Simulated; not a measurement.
# IrS (model structure) sheet: optical absorption, part 2 of 2

A sheet has no bulk dielectric constant, so the results for IrS (model structure) are given per area. The cell was made here by substitution or stacking, whether or not such a phase is known.

DFT, PBE, plane-wave PAW, default files, scalar-relativistic, independent-particle optical response without local fields.

So far. Step 3 (Ground state and bands): There are states at the Fermi level within the smearing, so the occupations stay smeared and the carriers get a Drude term.

## Step 4: Spectrum

The spectrum is a sum over vertical transitions between filled and empty bands at the fixed density, so many empty bands are needed.

This step: DFT, PBE, plane-wave PAW, default files, scalar-relativistic, independent-particle optical response without local fields.

input.yaml

```yaml
crystal:
  lattice:
    - [3.874029058, 0.0, 0.0]
    - [0.0, 3.874029058, 0.0]
    - [0.0, 0.0, 17.72]
  atoms:
    - { symbol: Ir, position: [0.5, 0.0, 0.5] }
    - { symbol: Ir, position: [0.0, 0.5, 0.5] }
    - { symbol: S, position: [0.0, 0.0, 0.5767735488] }
    - { symbol: S, position: [0.5, 0.5, 0.4232264512] }
kpoints:
  mp_grid: { grid: [9, 9, 1] }
scf:
  occupations: { method: fermi_dirac, width: 0.05 }
hamiltonian:
  xc: pbe
  pseudopotentials: { kind: paw }
output:
  optics:
    e_range: [0, 10]
    de: 0.05
    sigma: 0.05
    drude_damping: 0.1
    nscf_kmesh: { grid: [16, 16, 1] }
    bands: { spectra_wanted_up_to: 10 }
```

The run is started by

```console
$ dft run input.yaml --threads 4 --pin off --max-ram 8192MiB --backend cpu --events-out ev --progress --plain --runs-dir out
```

Numbers of over 12 decimals in the logs are rounded to 6 here.

What it wrote:

```text
[...]
Crystal: 4 atoms, lattice volume = 265.944 Å³
Basis set: ecut = 420 eV, 5243 PW (Γ)
Bands: 28, of which v1, the nominal top of the filled ones, is band 23 counted from 1 (22 counted from 0)
Symmetry: 16 space group operations
[...]
k-points: 15 of 81
[...]
SCF iter   1: F=—  HF=-25674.427571 eV  |F-HF|=—  |Δ(HF+E_count)|=         —  Δρ=4.07e-3  dr2=3.49e-2  ethr=1.77e-3  ⟨swp⟩=8.9  Hψ=2261  notcnv=0
[...]
SCF iter   9: F=-25674.420648 eV  HF=-25674.420648 eV  |F-HF|=1.82e-11  |Δ(HF+E_count)|=  2.15e-10  Δρ=5.41e-8  dr2=8.07e-12  ethr=1.00e-12  ⟨swp⟩=3.7  Hψ=1707  notcnv=0
SCF 1 converged in 9 iterations: F = -25674.420648 eV  dr2 = 8.07e-12
[...]
WARN: output.optics: on 13 of the rows wanted, those up to 10.000 eV, the energy-loss function is not bounded in the bands left out, and is left empty along some axis. In full: what the bands over the 63 summed would add to eps1, eps2 and the energy-loss function is held between a lower and an upper bound (10 Lanczos steps). eps1, eps2 and their loss function (loss_summed_bands) are given on every row as the summed b [...]
SCF converged after 9 iterations
Free energy (F): -25674.420648 eV
[...]
Internal energy: -25674.392793 eV  (E = F + TS)
E sigma→0 (E₀):  -25674.406721 eV
Entropy (-TS):   -0.027855 eV (-6.964 meV/atom)
Fermi energy:    0.876482 eV
[...]
--- Band table (eV; the first three rows and the last of 15) ---
  k-point 0: bands = [... 19 lower, -0.2771, 0.0006, 0.0006, 0.3472, 1.5545, 1.6530, 2.1530, 2.1530, ... 1 higher]
  k-point 1: bands = [... 19 lower, -0.6146, -0.5239, -0.1983, 0.7640, 1.5325, 1.7190, 2.1214, 2.1383, ... 1 higher]
  k-point 2: bands = [... 19 lower, -1.2017, -1.1494, -0.8105, 1.0067, 1.3823, 1.7851, 2.0270, 2.5031, ... 1 higher]
  k-point 14: bands = [... 19 lower, -3.0948, -1.5224, -1.1437, -0.9367, -0.6935, 1.4199, 1.4628, 6.2128, ... 1 higher]
```

The job ended after 31 s (4 threads of Intel Xeon Platinum 8488C (Sapphire Rapids), shared host; peak memory 1.7 GiB).

Read-outs, printed or worked out from the files:

```
strongest absorbance peak                           : 3.376 eV
peak absorbance                                     : 18.02 %
bands summed                                        : 63
spectra valid up to                                 : 15.69 eV
program's estimate of the k-sum error in Im epsilon : 0.59 %
electrons in the f-sum                              : 28.18
```

The absorbance of the free sheet, E ∥ x or y has structure finer than the step of the table below, so its rows give means over 0.25 eV, whole bins alone (the curve runs from 0.3 to 10 eV). Peaks (eV: height): 3.400: 17.7, 3.550: 17.8, 4.550: 13.3, 6.150: 12.7, 8.050: 11.5, 8.900: 11.7, 9.950: 16.0.

Absorbance of the free sheet, E ∥ x or y against photon energy; means over each step:

```
photon energy (eV)  absorbance of the free sheet, E ∥ x or y (%)
              0.50                                          3.15
              0.75                                          3.22
              1.00                                          3.21
              1.25                                          3.52
              1.50                                          3.42
              1.75                                          5.47
              2.00                                          5.49
              2.25                                          8.42
              2.50                                          8.21
              2.75                                          9.82
              3.00                                          11.9
              3.25                                          16.2
              3.50                                          16.6
              3.75                                          13.8
              4.00                                          7.63
              4.25                                          6.49
              4.50                                          9.94
              4.75                                          7.37
              5.00                                          8.01
              5.25                                          7.19
              5.50                                          5.47
              5.75                                          6.24
              6.00                                          7.89
              6.25                                          11.3
              6.50                                          9.88
              6.75                                          9.34
              7.00                                          7.00
              7.25                                          6.18
              7.50                                          6.39
              7.75                                          7.30
              8.00                                          9.12
              8.25                                          6.75
              8.50                                          7.03
              8.75                                          9.56
              9.00                                          10.1
              9.25                                          9.96
              9.50                                          12.6
              9.75                                          14.0
```

The Im polarisability per area, E ∥ x or y has structure finer than the step of the table below, so its rows give means over 0.5 eV, whole bins alone (the curve runs from 0.3 to 10 eV). Peaks (eV: height): 1.70: 6.15, 2.25: 7.95, 3.20: 9.95, 3.35: 10.2, 3.55: 9.72, 4.55: 5.31, 6.15: 3.72.

Im polarisability per area, E ∥ x or y against photon energy; means over each step:

```
photon energy (eV)  Im polarisability per area, E ∥ x or y (Å)
               1.0                                        5.46
               1.5                                        4.33
               2.0                                        5.25
               2.5                                        5.86
               3.0                                        7.49
               3.5                                        8.84
               4.0                                        3.75
               4.5                                        3.25
               5.0                                        2.65
               5.5                                        1.78
               6.0                                        2.48
               6.5                                        2.74
               7.0                                        1.72
               7.5                                        1.50
               8.0                                        1.78
               8.5                                        1.45
               9.0                                        1.96
               9.5                                        2.32
```

Re polarisability per area, E ∥ x or y against photon energy:

```
photon energy (eV)  Re polarisability per area, E ∥ x or y (Å)
              0.50                                       -27.3
              0.75                                       -8.32
              1.00                                       -2.88
              1.25                                      0.0509
              1.50                                        1.71
              1.75                                        2.40
              2.00                                        3.58
              2.25                                        2.47
              2.50                                        3.35
              2.75                                        3.25
              3.00                                        3.60
              3.25                                       0.968
              3.50                                      -0.450
              3.75                                       -4.18
              4.00                                       -2.68
              4.25                                       -1.49
              4.50                                       0.528
              4.75                                       -1.34
              5.00                                       -1.36
              5.25                                       -1.42
              5.50                                      -0.724
              5.75                                      0.0472
              6.00                                       0.465
              6.25                                      -0.658
              6.50                                      -0.580
              6.75                                       -1.44
              7.00                                       -1.11
              7.25                                      -0.519
              7.50                                      -0.175
              7.75                                      -0.254
              8.00                                       0.425
              8.25                                      -0.605
              8.50                                       0.449
              8.75                                       0.199
              9.00                                      -0.174
              9.25                                    -0.00362
              9.50                                       0.568
              9.75                                      -0.399
             10.00                                       -1.48
```

## Step 5: Outcome

| Item | Value |
| --- | --- |
| gap on the path | 0 eV |
| strongest absorbance peak | 3.38 eV |
| peak absorbance | 18.0 % |

What this shows: At this level (PBE, independent particles) the IrS sheet is metallic or nearly so and absorbs 10.2 % of green light at normal incidence. In the base run the highest peak of the absorbance, the carriers’ rise at the lowest energies apart, is 18.0 % of normally incident light, at 3.38 eV (E ∥ x, up to 10 eV). The carriers' damping of 0.1 eV is typed, not computed; it shapes the response at the lowest energies. The run has no spin polarisation; magnetic order or correlation, untested here, could change the spectrum. Spin-orbit coupling is left out although heavy atoms are present. In the base run the cell is 17.7 Å high, and the in-plane polarisability is (ε − 1) times that height over 4π; a run in another cell uses its own height. The Fermi-Dirac width of 0.05 eV acts as an electron temperature of 580 K in the carriers' term.

[Logs are printed without paths, hosts, clocks, repeated set-up lines and the standing remarks that a program may print on its own settings, such as how far it seeks lower states.]

[Hosts, paths, dates, database ids (printed as entryN), source tags and the programs' standing remarks are cut or masked in the printed files.]
